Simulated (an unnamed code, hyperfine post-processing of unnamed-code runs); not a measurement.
# TeO2: muon and muonium states, part 2 of 2

Aim: the sites at which an implanted muon comes to rest in TeO2, and what a muon-spin experiment would see there. The muon is a hydrogen atom in the runs.

unnamed code; PBE.

So far. Step 3 (Start at (0.407, 0.347, 0.382), neutral cell): Nearest to the muon at the end: O 0.98 Å, O 2.09 Å, Te 2.45 Å, O 2.57 Å, Te 2.70 Å, O 2.72 Å. The cell's moment is 0.00 μB: the start moment was lost and the run ended unpolarised, so it gives no muonium coupling; whether a polarised solution lies lower at this site wasn't tested. Step 4 (Start at (1.070, 0.058, 0.415), cell charge +1): Nearest to the muon at the end: O 0.98 Å, O 2.04 Å, Te 2.42 Å, O 2.53 Å, Te 2.70 Å, O 2.73 Å.

### 5. Start at (0.975, -0.025, 0.353), neutral cell

Level of this step: DFT, PBE, plane-wave PAW, PAW set soft_2, collinear spin, scalar-relativistic (unnamed code).

The electron is added to the relaxed positive state, to see whether it binds there.

Contents of input.yaml:

```yaml
crystal:
  lattice:
    - [4.82587151, 4.82587151, 0.0]
    - [-4.82587151, 4.82587151, 0.0]
    - [0.0, -4.82587151, 7.65413938]
  atoms:
    - { symbol: Te, position: [0.2648186671, 0.2773076447, 0.5256539664] }
    - { symbol: Te, position: [0.7308815424, 0.7497115274, 0.5019700871] }
    - { symbol: Te, position: [0.5922983758, 0.1039029534, 0.2421517646] }
    - { symbol: Te, position: [0.1353823216, 0.5949323178, 0.2481198774] }
    - { symbol: Te, position: [0.8846212844, 0.4008365663, 0.7517437322] }
    - { symbol: Te, position: [0.3800573221, 0.9041146622, 0.7535504411] }
    - { symbol: Te, position: [0.0114529509, -0.0035493256, -0.0099556761] }
    - { symbol: Te, position: [0.528643387, 0.5057013926, 0.0043825856] }
    - { symbol: O, position: [0.978838009, 0.1061444778, 0.3328089482] }
    - { symbol: O, position: [0.4654365711, 0.5841526998, 0.3115771442] }
    - { symbol: O, position: [0.6049189942, 0.4589323002, 0.809516894] }
    - { symbol: O, position: [0.0983033792, 0.9600764075, 0.8065366334] }
    - { symbol: O, position: [0.1679113904, 0.4250394437, 0.7031485097] }
    - { symbol: O, position: [0.6545759557, 0.9071231213, 0.6938853841] }
    - { symbol: O, position: [0.7284418631, 0.480255853, 0.5634078914] }
    - { symbol: O, position: [0.2328916103, 0.9927473677, 0.5680346482] }
    - { symbol: O, position: [0.5898910409, 0.8407132675, 0.0606289509] }
    - { symbol: O, position: [0.0911200454, 0.3308061514, 0.0544712584] }
    - { symbol: O, position: [0.6545373023, 0.0194270632, 0.4323074073] }
    - { symbol: O, position: [0.1602747254, 0.5171486397, 0.4373223492] }
    - { symbol: O, position: [0.0271604592, 0.6707296585, 0.9437035376] }
    - { symbol: O, position: [0.5295650454, 0.1705057799, 0.9469691641] }
    - { symbol: O, position: [0.2824784948, 0.0364596483, 0.1879962413] }
    - { symbol: O, position: [0.8007079053, 0.5497959915, 0.1916722173] }
    - { symbol: H, position: [0.9745513568, -0.0250656098, 0.3530360424], spin: 0.8 }
magnetization:
  spin_polarized: true
kpoints:
  mp_grid: { grid: [2, 2, 2] }
scf:
  lower_state_search: "off"
  occupations: { method: fermi_dirac, width: 0.02 }
hamiltonian:
  xc: pbe
output:
  efg: { contact_densities: true, quadrupole_moments_barn: { O: -0.02558 } }
  forces: true
# [... lines on directions and stored grids left out ...]
relax:
  f_tol: 0.03
  max_steps: 35
```

Run with:

```console
$ dft run input.yaml --threads 4 --pin off --max-ram 8192MiB --backend cpu --events-out ev --progress --plain --runs-dir out
```

Numbers of over 12 decimals in the logs are rounded to 6 here.

The program printed:

```text
[...]
Crystal: 25 atoms, lattice volume = 356.515 Å³
Basis set: ecut = 420 eV, 6973 PW (Γ), exchange–correlation on 96×96×128 points (8 copies of the dense FFT grid, shifted against one another)
Bands: 138, of which v1, the nominal top of the filled ones, is band 113 counted from 1 (112 counted from 0)
Symmetry: 1 space group operations
[...]
k-points: 8
[...]
Starting moments: Σ|m| = 0.8 μB on 1 of 25 sites
[...]
SCF iter   1: F=—  HF=-64919.889215 eV  |F-HF|=—  |Δ(HF+E_count)|=         —  Δρ=3.76e-2 (↑3.66e-2 ↓3.76e-2)  dr2=1.49e1  dr2_m=2.53e-1  M=0.107 μB ∫|m|=0.254 μB  β_m=0.30  ethr=3.10e-3  ⟨swp⟩=6.0  Hψ=9368  notcnv=0  defer=21
[...]
- { symbol: Te, position: [0.134100, 0.599091, 0.246121] }
    - { symbol: Te, position: [0.884599, 0.392679, 0.749751] }
    - { symbol: Te, position: [0.380815, 0.900201, 0.755113] }
    - { symbol: Te, position: [0.00529268, -0.00667442, -0.011417] }
    - { symbol: Te, position: [0.523438, 0.506478, 0.00518005] }
    - { symbol: O, position: [0.978443, 0.112577, 0.334397] }
    - { symbol: O, position: [0.467206, 0.585735, 0.309893] }
    - { symbol: O, position: [0.603071, 0.450960, 0.808365] }
    - { symbol: O, position: [0.099227, 0.952637, 0.805751] }
    - { symbol: O, position: [0.169394, 0.423592, 0.703578] }
    - { symbol: O, position: [0.659572, 0.904111, 0.695393] }
    - { symbol: O, position: [0.730667, 0.477121, 0.561716] }
    - { symbol: O, position: [0.239632, 0.995457, 0.570997] }
[...]
- { symbol: O, position: [0.021268, 0.667527, 0.942493] }
    - { symbol: O, position: [0.526064, 0.170539, 0.950556] }
    - { symbol: O, position: [0.281158, 0.039645, 0.186902] }
    - { symbol: O, position: [0.800468, 0.556747, 0.193019] }
    - { symbol: H, position: [0.975889, -0.019850, 0.352878] }
[key lines of the parts left out:]
SCF converged after 9 iterations
Magnetization: 0.0000 μB (112.5000 up, 112.5000 down)
Free energy (F): -64917.061139 eV
Fermi energy:    10.850850 eV
```

Wall time 89 s (4 threads of Intel Xeon Platinum 8488C (Sapphire Rapids), shared host); peak memory 1.6 GiB.

The steps of the relaxation:

| step | energy less that of the first step (eV) | largest force component (eV/Å) |
| --- | --- | --- |
| 1 | 0.0000 | 0.5291 |
| 2 | -0.0603 | 0.2201 |
| 3 | -0.0835 | 0.1779 |
| 4 | -0.0874 | 0.0964 |
| 5 | -0.0802 | 0.2784 |
| 6 | -0.0898 | 0.0282 |

Relaxation step 5 was tried and not accepted.

The atoms that moved most (Å):

| atom | dx | dy | dz | length |
| --- | --- | --- | --- | --- |
| Te1 | 0.029 | 0.049 | 0.015 | 0.059 |
| O18 | -0.037 | -0.034 | -0.018 | 0.053 |
| O11 | 0.030 | -0.042 | -0.009 | 0.052 |
| Te5 | 0.039 | -0.030 | -0.015 | 0.052 |
| O12 | 0.040 | -0.028 | -0.006 | 0.049 |
| O22 | -0.017 | -0.034 | 0.027 | 0.047 |
| O24 | -0.035 | 0.026 | 0.010 | 0.045 |
| O20 | -0.001 | 0.043 | -0.002 | 0.043 |

Final coordinates:

```xyz
25
Lattice="4.8259 4.8259 0.0000 -4.8259 4.8259 0.0000 0.0000 -4.8259 7.6541" Properties=species:S:1:pos:R:3 pbc="T T T"
Te   -0.0313    0.1284    4.0386
Te   -0.0648    4.7449    3.8347
Te    2.3404    2.2166    1.8650
Te   -2.2440    2.3505    1.8838
Te    2.3739    2.5458    5.7387
Te   -2.5065    2.5379    5.7797
Te    0.0578    0.0484   -0.0874
Te    0.0818    4.9452    0.0396
O     4.1786    3.6514    2.5595
O    -0.5720    3.5859    2.3720
O     0.7341    1.1856    6.1873
O    -4.1184    1.1877    6.1673
O    -1.2267   -0.5337    5.3853
O    -1.1801    4.1903    5.3226
O     1.2236    3.1179    4.2994
O    -3.6475    3.2048    4.3705
O    -1.2371    6.5841    0.4518
O    -1.1939    1.7397    0.3989
O     3.0684    1.1669    3.3180
O    -1.7231    1.2020    3.3450
O    -3.1188   -1.2243    7.2140
O     1.7157   -1.2255    7.2757
O     1.1655    0.6462    1.4306
O     1.1762    5.6183    1.4774
H     4.8053    2.9108    2.7010
```

Nearest to the muon at the end: O 0.98 Å, O 2.08 Å, Te 2.44 Å, O 2.54 Å, Te 2.69 Å, O 2.72 Å. The cell's moment is 0.00 μB: the start moment was lost and the run ended unpolarised, so it gives no muonium coupling; whether a polarised solution lies lower at this site wasn't tested.

### 6. The sites together

| start | cell charge | energy above the lowest of this charge (eV) | nearest atoms (Å) | A_iso (MHz) | Δ (μs⁻¹) |
| --- | --- | --- | --- | --- | --- |
| 1 | +1 | 0.00 | O 0.98, O 2.04 | - | 0.024 |
| 1 | 0 | 0.00 | O 0.98, O 2.09 | - | - |
| 2 | +1 | 0.00 | O 0.98, O 2.04 | - | 0.024 |
| 2 | 0 | 0.00 | O 0.98, O 2.08 | - | - |

### 7. Outcome

| Property | Result |
| --- | --- |
| lowest site found, positive muon | O 0.98, O 2.04 Å; Δ 0.024 μs⁻¹ |
| lowest site found, neutral cell | O 0.98, O 2.09 Å; no coupling read |

**Reading.** The positive muon binds to one O at 0.98 Å. In zero field the polarisation of the positive muon would relax on a scale of 1/Δ = 42 μs. Two starts end with the same nearest neighbours, probably on sites alike in the crystal; the cell's shape and the force tolerance can still part their energies a little. Only a few starting points were tried, so a lower site may exist. The muon is held at rest: its zero-point motion, several tenths of an eV, can reorder sites and changes contact couplings. A charged cell sits in a uniform background, and the muon's images lie only 6.8 Å apart, which can shift site energies by tenths of an eV. Semilocal functionals tend to spread the electron of a neutral centre too far.

[Logs are printed without paths, hosts, clocks, repeated set-up lines and the standing remarks that a program may print on its own settings, such as how far it seeks lower states.]

[Hosts, paths, dates, database ids (printed as entryN), source tags and the programs' standing remarks are cut or masked in the printed files.]
